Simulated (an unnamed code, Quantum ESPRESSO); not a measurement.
Consider KCdF3, space group Pm-3m.

```xyz
5
Lattice="4.3019 0.0000 0.0000 0.0000 4.3019 0.0000 0.0000 0.0000 4.3019" Properties=species:S:1:pos:R:3 pbc="T T T"
K     0.0000    0.0000    0.0000
Cd    2.1509    2.1509    2.1509
F     0.0000    2.1509    2.1509
F     2.1509    0.0000    2.1509
F     2.1509    2.1509    0.0000
```

Method: DFT LDA, scalar-relativistic, plane waves, PseudoDojo norm-conserving pseudopotentials (unnamed code). Settings: cutoff 1278.93 eV, 4×4×4 k-mesh, fixed occupations.

**Question.** Give the Born charge (rows field, columns displacement) at this level of theory.

Neutrality makes the Born charges add up to zero. The most electronegative element, F, alone carries negative charge. Symmetry leaves 3 kinds of site among the 5 atoms, and equivalent atoms share their principal values. Mean Born charge (rows field, columns displacement): K1 1.20, Cd2 2.30, F3 -1.17 e.

Born charge (rows field, columns displacement) (e), principal values of the symmetric part by kind of site:

```csv
atom,atoms with these values,low,middle,high,mean
K1,1,1.20,1.20,1.20,1.20
Cd2,1,2.30,2.30,2.30,2.30
F3,3,-1.75,-0.87,-0.87,-1.17
```

In full for Cd2:

```
2.30 0.00 0.00
0.00 2.30 0.00
0.00 0.00 2.30
```

Measured cost: 2 min on 8 threads of Arm Neoverse V2, shared host (unnamed code, DFPT phonons and Raman tensors, LDA, KCdF3, 5 atoms, k-mesh 4×4×4, cutoff 1278.9 eV).

[Host names and launcher messages were left out of these logs when they were recorded.]

[Logs are printed without paths, hosts, clocks, repeated set-up lines and the standing remarks that a program may print on its own settings, such as how far it seeks lower states.]

[Hosts, paths, dates, database ids (printed as entryN), source tags and the programs' standing remarks are cut or masked in the printed files.]

[This study's Quantum ESPRESSO runs used a patched development version (8.0dev).]
